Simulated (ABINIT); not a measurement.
**SnS2 (Berndtite-2T): changed settings of a GW run in ABINIT**

A base run on SnS2 (Berndtite-2T), then changed inputs.

Main program and level: ABINIT 10.8.3; PBE and many-body steps on it, plane waves.

The database entry behind the starting cell differs from later determinations by our own check (c about 0.5 % short), so it need not match the best structure at ambient conditions.

## 1. The starting structure

The structure is trigonal, space group P-3m1 (No. 164). Conventional cell: a = 3.639 Å, b = 3.639 Å, c = 5.868 Å, α = 90.00°, β = 90.00°, γ = 120.00°. Nearest to Sn lie 6 S at 2.56 Å. S has 3 Sn at 2.56 Å nearest. Farther neighbours and most contacts between anions are not listed.

Structure file:

```cif
data_structure
_symmetry_space_group_name_H-M 'P 1'
_symmetry_Int_Tables_number 1
_cell_length_a 3.6390
_cell_length_b 3.6390
_cell_length_c 5.8680
_cell_angle_alpha 90.000
_cell_angle_beta 90.000
_cell_angle_gamma 120.000
_cell_volume 67.30
loop_
_atom_site_label
_atom_site_type_symbol
_atom_site_fract_x
_atom_site_fract_y
_atom_site_fract_z
_atom_site_occupancy
Sn1 Sn 0.00000 0.00000 0.00000 1
S2 S 0.33333 0.66667 0.25000 1
S3 S 0.66667 0.33333 0.75000 1
```

The cell and positions come from the Crystallography Open Database and are kept as given unless a step says otherwise.

## 2. Screening, 3×3×4 mesh, 217 bands, screening to 190.5 eV

This step: ABINIT 10.8.3; RPA screening on PBE, plane waves, norm-conserving pseudopotentials.

The RPA dielectric matrix is built and inverted for each q.

Contents of run.abi:

```
acell 3*1.0 Angstrom
rprim 
  3.639000000016 -0.000000000004 0.000000000000
  -1.819500000005 3.151466444388 0.000000000000
  0.000000000000 0.000000000000 5.868000000000
ntypat 2
znucl 50 16
natom 3
typat 1 2 2
xred 
  0.000000000000 0.000000000000 0.000000000000
  0.333333333333 0.666666666667 0.250000000000
  0.666666666667 0.333333333333 0.750000000000
pp_dirpath "pseudos"
pseudos "Sn.upf, S.upf"
ecut 38
ngkpt 3 3 4
nshiftk 1
shiftk 0 0 0
kptopt 1
chksymbreak 0
istwfk *1
occopt 1
irdwfk 1
optdriver 3
nband 217
ecuteps 7
inclvkb 2
awtr 1
symchi 1
indata_prefix "in"
outdata_prefix "out"
tmpdata_prefix "tmp"
```

Command:

```sh
> OMP_NUM_THREADS=1 mpirun -n 4 abinit run.abi > log
```

What it wrote:

```text
.Version 10.8.3 of ABINIT. v10.8.2 released Aug 2026.

 Symmetries : space group P-3 m 1 (#164); Bravais hP (primitive hexag.)
[... echo of the input left out ...]
== DATASET  1 ==================================================================
-   mpi_nproc: 4, omp_nthreads: 1 (-1 if OMP is not activated)

--- !DatasetInfo
iteration_state: {dtset: 1, }
dimensions: {natom: 3, nkpt: 10, mband: 217, nsppol: 1, nspinor: 1, nspden: 1, mpw: 5155, }
cutoff_energies: {ecut:  38.0, pawecutdg:  -1.0, }
electrons: {nelect:   3.40000000E+01, charge:   0.00000000E+00, occopt:   1.00000000E+00, tsmear:   1.00000000E-02, }

 SCREENING: Calculation of the susceptibility and dielectric matrices

 Based on a program developped by R.W. Godby, V. Olevano, G. Onida, and L. Reining.
 Incorporated in ABINIT by V. Olevano, G.-M. Rignanese, and M. Torrent.
.Using double precision arithmetic ; gwpc =  8

[... cell and pseudopotentials left out ...]
--------------------------------------------------------------------------------

 ==== K-mesh for the wavefunctions ====
 Number of points in the irreducible wedge :    10
[... list of points left out ...]
 Together with 12 symmetry operations and time-reversal symmetry
 yields    36 points in the full Brillouin Zone.

 ==== Q-mesh for the screening function ====
 Number of points in the irreducible wedge :    10
[... list of points left out ...]
 Together with 12 symmetry operations and time-reversal symmetry
 yields    36 points in the full Brillouin Zone.

 setmesh: FFT mesh size selected  =    24x   24x   45
          total number of points  =        25920

 vcoul_init : cutoff-mode = AUXILIARY_FUNCTION
 q-points for optical limit:   1
     1)      0.000010    0.000020    0.000030

- screening: taking advantage of time-reversal symmetry
- Maximum band index for partially occupied states nbvw = 17
- Remaining bands to be divided among processors   nbcw = 200
- Number of bands treated by each node ~50

 Number of electrons calculated from density =   34.0000; Expected =   34.0000
 average of density, n =  0.074868
 r_s =    1.4719
 omega_plasma =   26.3939 [eV]

 calculating chi0 at frequencies [eV] :
  1    0.000000E+00    0.000000E+00
  2    0.000000E+00    2.639395E+01

--------------------------------------------------------------------------------
  q-point number  1        q = ( 0.000000, 0.000000, 0.000000) [r.l.u.]
--------------------------------------------------------------------------------
[... chi0 elements left out ...]
 For q-point:  0.000010 0.000020 0.000030
  dielectric constant =  10.8522
  dielectric constant without local fields =  12.6282

  Average fulfillment of the sum rule on Im[epsilon] for q-point    1 :     77.72  [%]
[... wings left out ...]
  q-point number  2        q = ( 0.333333, 0.000000, 0.000000) [r.l.u.]
--------------------------------------------------------------------------------
[... chi0 elements left out ...]
  Average fulfillment of the sum rule on Im[epsilon] for q-point    2 :     81.14  [%]

 [... 8 further q-points ...]
```

The job ended after 3 min (4 MPI ranks of Arm Neoverse V1, shared host; peak memory 1.6 GiB; 12 min of CPU time).

This step gave:

* ε∞ with local fields, on this mesh, along the program's q direction: 10.85
* the same without local fields: 12.63
* plasma frequency: 26.39 eV
* plane waves in the screening matrix: 391

Local fields lower ε∞ by 14 %. On a Γ-centred mesh this coarse the value itself is usually too large, while a short band sum pulls it down.

## 3. Base

The self-energy is evaluated for the states that the input lists, and the levels follow from it, in one-shot runs by the linearised quasiparticle equation.

This step: G0W0 on PBE, plane waves, norm-conserving pseudopotentials.

run.abi, as its differences from that of step 2:

```diff
@@ -24,8 +24,17 @@
 irdwfk 1
-optdriver 3
+optdriver 4
 nband 217
+gwcalctyp 0
+ecutsigx 38
+symsigma 1
+nkptgw 2
+kptgw 
+  0.0000000000 0.0000000000 0.0000000000
+  -0.3333333333 0.0000000000 0.2500000000
+bdgw 
+  15 19
+  16 19
 ecuteps 7
-inclvkb 2
-awtr 1
-symchi 1
+irdscr 1
+ppmodel 1
 indata_prefix "in"
```

What it wrote:

```text
.Version 10.8.3 of ABINIT. v10.8.2 released Aug 2026.

 Symmetries : space group P-3 m 1 (#164); Bravais hP (primitive hexag.)
[... echo of the input left out ...]
== DATASET  1 ==================================================================
-   mpi_nproc: 4, omp_nthreads: 1 (-1 if OMP is not activated)

--- !DatasetInfo
iteration_state: {dtset: 1, }
dimensions: {natom: 3, nkpt: 10, mband: 217, nsppol: 1, nspinor: 1, nspden: 1, mpw: 5155, }
cutoff_energies: {ecut:  38.0, pawecutdg:  -1.0, }
electrons: {nelect:   3.40000000E+01, charge:   0.00000000E+00, occopt:   1.00000000E+00, tsmear:   1.00000000E-02, }

 SIGMA: Calculation of the GW corrections

 Based on a program developped by R.W. Godby, V. Olevano, G. Onida, and L. Reining.
 Incorporated in ABINIT by V. Olevano, G.-M. Rignanese, and M. Torrent.
.Using double precision arithmetic ; gwpc =  8

[... cell and pseudopotentials left out ...]
--------------------------------------------------------------------------------

 ==== K-mesh for the wavefunctions ====
 Number of points in the irreducible wedge :    10
[... list of points left out ...]
 Together with 12 symmetry operations and time-reversal symmetry
 yields    36 points in the full Brillouin Zone.

 ==== Q-mesh for screening function ====
 Number of points in the irreducible wedge :    10
[... list of points left out ...]
 Together with 12 symmetry operations and time-reversal symmetry
 yields    36 points in the full Brillouin Zone.

 vcoul_init : cutoff-mode = AUXILIARY_FUNCTION
 q-points for optical limit:   1
     1)      0.000010    0.000020    0.000030
 setmesh: FFT mesh size selected  =    36x   36x   64
          total number of points  =        82944

 Number of electrons calculated from density =   34.0000; Expected =   34.0000
 average of density, n =  0.074868
 r_s =    1.4719
 omega_plasma =   26.3939 [eV]

 === KS Band Gaps ===
  >>>> For spin  1
   Minimum direct gap =   1.9668 [eV], located at k-point      :   0.0000  0.0000  0.0000
   Fundamental gap    =   1.7326 [eV], Top of valence bands at :   0.0000  0.0000  0.0000
                                       Bottom of conduction at :  -0.3333  0.0000  0.2500
 SIGMA fundamental parameters:
 PLASMON POLE MODEL  1
 number of plane-waves for SigmaX                 5155
 number of plane-waves for SigmaC and W            391
 number of plane-waves for wavefunctions          5155
 number of bands                                   217
 number of independent spin polarizations            1
 number of spinorial components                      1
 number of k-points in IBZ                          10
 number of q-points in IBZ                          10
 number of symmetry operations                      12
 number of k-points in BZ                           36
 number of q-points in BZ                           36
 number of frequencies for dSigma/dE                 9
 frequency step for dSigma/dE [eV]                0.25
 number of omega for Sigma on real axis              0
 max omega for Sigma on real axis  [eV]           0.00
 zcut for avoiding poles [eV]                     0.10

 EPSILON^-1 parameters (SCR file):
 dimension of the eps^-1 matrix on file            391
 dimension of the eps^-1 matrix used               391
 number of plane-waves for wavefunctions          5155
 number of bands                                   217
 number of q-points in IBZ                          10
 number of frequencies                               2
 number of real frequencies                          1
 number of imag frequencies                          1

 matrix elements of self-energy operator (all in [eV])

 Perturbative Calculation

--- !SelfEnergy_ee
iteration_state: {dtset: 1, }
kpoint     : [   0.000,    0.000,    0.000, ]
spin       : 1
KS_gap     :    1.967
QP_gap     :    2.993
Delta_QP_KS:    1.026
data: !SigmaeeData |
     Band     E0 <VxcDFT>   SigX SigC(E0)      Z dSigC/dE  Sig(E)    E-E0       E
       15   4.476 -13.684 -16.146   1.728   0.775  -0.290 -14.253  -0.569   3.906
       16   4.476 -13.684 -16.146   1.728   0.775  -0.290 -14.253  -0.569   3.906
       17   4.862 -13.525 -15.648   1.382   0.780  -0.282 -14.103  -0.578   4.284
       18   6.828 -13.105  -9.127  -3.421   0.804  -0.244 -12.657   0.449   7.277
       19   8.516 -10.945  -6.271  -4.153   0.814  -0.228 -10.521   0.424   8.940

--- !SelfEnergy_ee
iteration_state: {dtset: 1, }
kpoint     : [  -0.333,    0.000,    0.250, ]
spin       : 1
KS_gap     :    2.150
QP_gap     :    3.181
Delta_QP_KS:    1.031
data: !SigmaeeData |
     Band     E0 <VxcDFT>   SigX SigC(E0)      Z dSigC/dE  Sig(E)    E-E0       E
       16   4.028 -13.011 -15.554   1.734   0.779  -0.283 -13.641  -0.630   3.397
       17   4.444 -13.515 -15.948   1.679   0.776  -0.288 -14.100  -0.586   3.858
       18   6.594 -12.705  -8.907  -3.244   0.803  -0.245 -12.260   0.445   7.039
       19   9.768 -11.195  -6.414  -4.249   0.807  -0.239 -10.766   0.429  10.197

== END DATASET(S) ==============================================================
================================================================================

 -outvars: echo values of variables after computation  --------
           etotal      0.0000000000E+00
            nband         217
             nkpt          10
          spgroup         164
 [... the other variables as echoed above ...]

 Calculation completed.
```

Run time: 63 s. Hardware: 4 MPI ranks; peak memory 1.7 GiB; 4.2 min of CPU time.

Numbers from this step:

```yaml
g0w0_gap_on_the_points_computed: 2.755 eV
starting_gap_on_the_mesh: 1.733 eV
k_of_the_valence_top: 0, 0, 0
k_of_the_conduction_bottom: -0.3333, 0, 0.25
z_at_the_valence_top: 0.78
z_at_the_conduction_bottom: 0.803
least_direct_g0w0_gap_on_the_computed_points: 2.993 eV
```

The gap on the mesh goes from 1.73 eV to 2.75 eV, a correction of +1.02 eV.

## 4. Coulomb singularity

run.abi, as its differences from that of step 3:

```diff
@@ -39,2 +39,3 @@
 ppmodel 1
+gw_icutcoul 7
 indata_prefix "in"
```

What it wrote:

```text
.Version 10.8.3 of ABINIT. v10.8.2 released Aug 2026.

 Symmetries : space group P-3 m 1 (#164); Bravais hP (primitive hexag.)
[... echo of the input left out ...]
== DATASET  1 ==================================================================
-   mpi_nproc: 4, omp_nthreads: 1 (-1 if OMP is not activated)

--- !DatasetInfo
iteration_state: {dtset: 1, }
dimensions: {natom: 3, nkpt: 10, mband: 217, nsppol: 1, nspinor: 1, nspden: 1, mpw: 5155, }
cutoff_energies: {ecut:  38.0, pawecutdg:  -1.0, }
electrons: {nelect:   3.40000000E+01, charge:   0.00000000E+00, occopt:   1.00000000E+00, tsmear:   1.00000000E-02, }

 SIGMA: Calculation of the GW corrections

 Based on a program developped by R.W. Godby, V. Olevano, G. Onida, and L. Reining.
 Incorporated in ABINIT by V. Olevano, G.-M. Rignanese, and M. Torrent.
.Using double precision arithmetic ; gwpc =  8

[... cell and pseudopotentials left out ...]
--------------------------------------------------------------------------------

 ==== K-mesh for the wavefunctions ====
 Number of points in the irreducible wedge :    10
[... list of points left out ...]
 Together with 12 symmetry operations and time-reversal symmetry
 yields    36 points in the full Brillouin Zone.

 ==== Q-mesh for screening function ====
 Number of points in the irreducible wedge :    10
[... list of points left out ...]
 Together with 12 symmetry operations and time-reversal symmetry
 yields    36 points in the full Brillouin Zone.

 vcoul_init : cutoff-mode = AUX_GB
 q-points for optical limit:   1
     1)      0.000010    0.000020    0.000030
 setmesh: FFT mesh size selected  =    36x   36x   64
          total number of points  =        82944

 Number of electrons calculated from density =   34.0000; Expected =   34.0000
[...]
number of omega for Sigma on real axis              0
 max omega for Sigma on real axis  [eV]           0.00
 zcut for avoiding poles [eV]                     0.10

 EPSILON^-1 parameters (SCR file):
 dimension of the eps^-1 matrix on file            391
 dimension of the eps^-1 matrix used               391
 number of plane-waves for wavefunctions          5155
 number of bands                                   217
 number of q-points in IBZ                          10
 number of frequencies                               2
 number of real frequencies                          1
 number of imag frequencies                          1

 matrix elements of self-energy operator (all in [eV])

 Perturbative Calculation

--- !SelfEnergy_ee
iteration_state: {dtset: 1, }
kpoint     : [   0.000,    0.000,    0.000, ]
spin       : 1
KS_gap     :    1.967
QP_gap     :    3.012
Delta_QP_KS:    1.045
data: !SigmaeeData |
     Band     E0 <VxcDFT>   SigX SigC(E0)      Z dSigC/dE  Sig(E)    E-E0       E
       15   4.476 -13.684 -16.595   1.931   0.769  -0.300 -14.437  -0.753   3.722
       16   4.476 -13.684 -16.595   1.931   0.769  -0.300 -14.437  -0.753   3.722
       17   4.862 -13.525 -16.097   1.586   0.774  -0.293 -14.288  -0.763   4.099
[...]
--- !SelfEnergy_ee
iteration_state: {dtset: 1, }
kpoint     : [  -0.333,    0.000,    0.250, ]
spin       : 1
KS_gap     :    2.150
QP_gap     :    3.199
Delta_QP_KS:    1.049
data: !SigmaeeData |
     Band     E0 <VxcDFT>   SigX SigC(E0)      Z dSigC/dE  Sig(E)    E-E0       E
[...]
18   6.594 -12.705  -8.907  -3.448   0.796  -0.256 -12.426   0.279   6.873
       19   9.768 -11.195  -6.414  -4.453   0.801  -0.249 -10.933   0.263  10.031

== END DATASET(S) ==============================================================
================================================================================

 -outvars: echo values of variables after computation  --------
           etotal      0.0000000000E+00
            nband         217
             nkpt          10
          spgroup         164
 [... the other variables as echoed above ...]

 Calculation completed.
```

Run time: 62 s. Hardware: 4 MPI ranks; peak memory 1.7 GiB.

Numbers from this step:

```
G0W0 gap on the points computed              : 2.774 eV
starting gap on the mesh                     : 1.733 eV
k of the valence top                         : 0, 0, 0
k of the conduction bottom                   : -0.3333, 0, 0.25
Z at the valence top                         : 0.774
Z at the conduction bottom                   : 0.796
least direct G0W0 gap on the computed points : 3.012 eV
```

Against G0W0 in ABINIT (3×3×4 mesh, 217 bands, screening to 190.5 eV, Godby-Needs plasmon pole), the gap moves by +0.019 eV.

## 5. The runs together

Times are wall times on 4 MPI ranks of Arm Neoverse V1, shared host, good to a factor of about two. A run's time includes the screening step that it read.

```csv
run,mesh,bands,screening cutoff (eV),DFT gap (eV),gap on the mesh (eV),direct (eV),ε∞ used,time
base,3×3×4,217,190.5,1.733,2.755,2.993,10.85,4.1 min
Coulomb singularity,3×3×4,217,190.5,1.733,2.774,3.012,10.85,4 min
```

## 6. Outcome

```json
{
  "base": "2.755 eV",
  "Coulomb singularity": "2.774 eV",
  "known limits": "not at the basis limit; no spin-orbit coupling; coarse k mesh"
}
```

In words: Coulomb singularity: +0.019 eV against base (keys changed: gw_icutcoul). Bands and cutoff are finite, so the gap is not at the basis limit. The miss can reach some tenths of an eV and take either sign; the mesh is an error of its own. In the G0W0 runs levels were corrected at 2 k points alone, so a gap called «on the mesh» is the least over those, and an edge elsewhere would be missed. A denser mesh or path gives a starting gap of 1.46 eV: the GW mesh misses a band edge, so its gaps are not the fundamental one. The 3×3×4 mesh is coarse for this cell, which bears on the long-range parts of exchange and screening. The many-body steps are scalar-relativistic: spin-orbit coupling is not in them.

[Paths, hosts, dates, memory and timing lines, banners, echoed tables and standing remarks are left out of the program output.]

[Logs are printed without paths, hosts, clocks, repeated set-up lines and the standing remarks that a program may print on its own settings, such as how far it seeks lower states.]

[Runs of the session that timed out or met a known fault of the program may be left out.]

[Hosts, paths, dates, database ids (printed as entryN), source tags and the programs' standing remarks are cut or masked in the printed files.]

[G0W0 gaps are taken among the corrected bands and points alone; a level outside them can change the order at an edge.]

[Where the unnamed code stands beside ABINIT at settings called matched, ABINIT's density can come from a denser mesh and the files from another edition; pairs whose starting gaps differed by over 0.03 eV were left out, so agreement reads better than it is.]
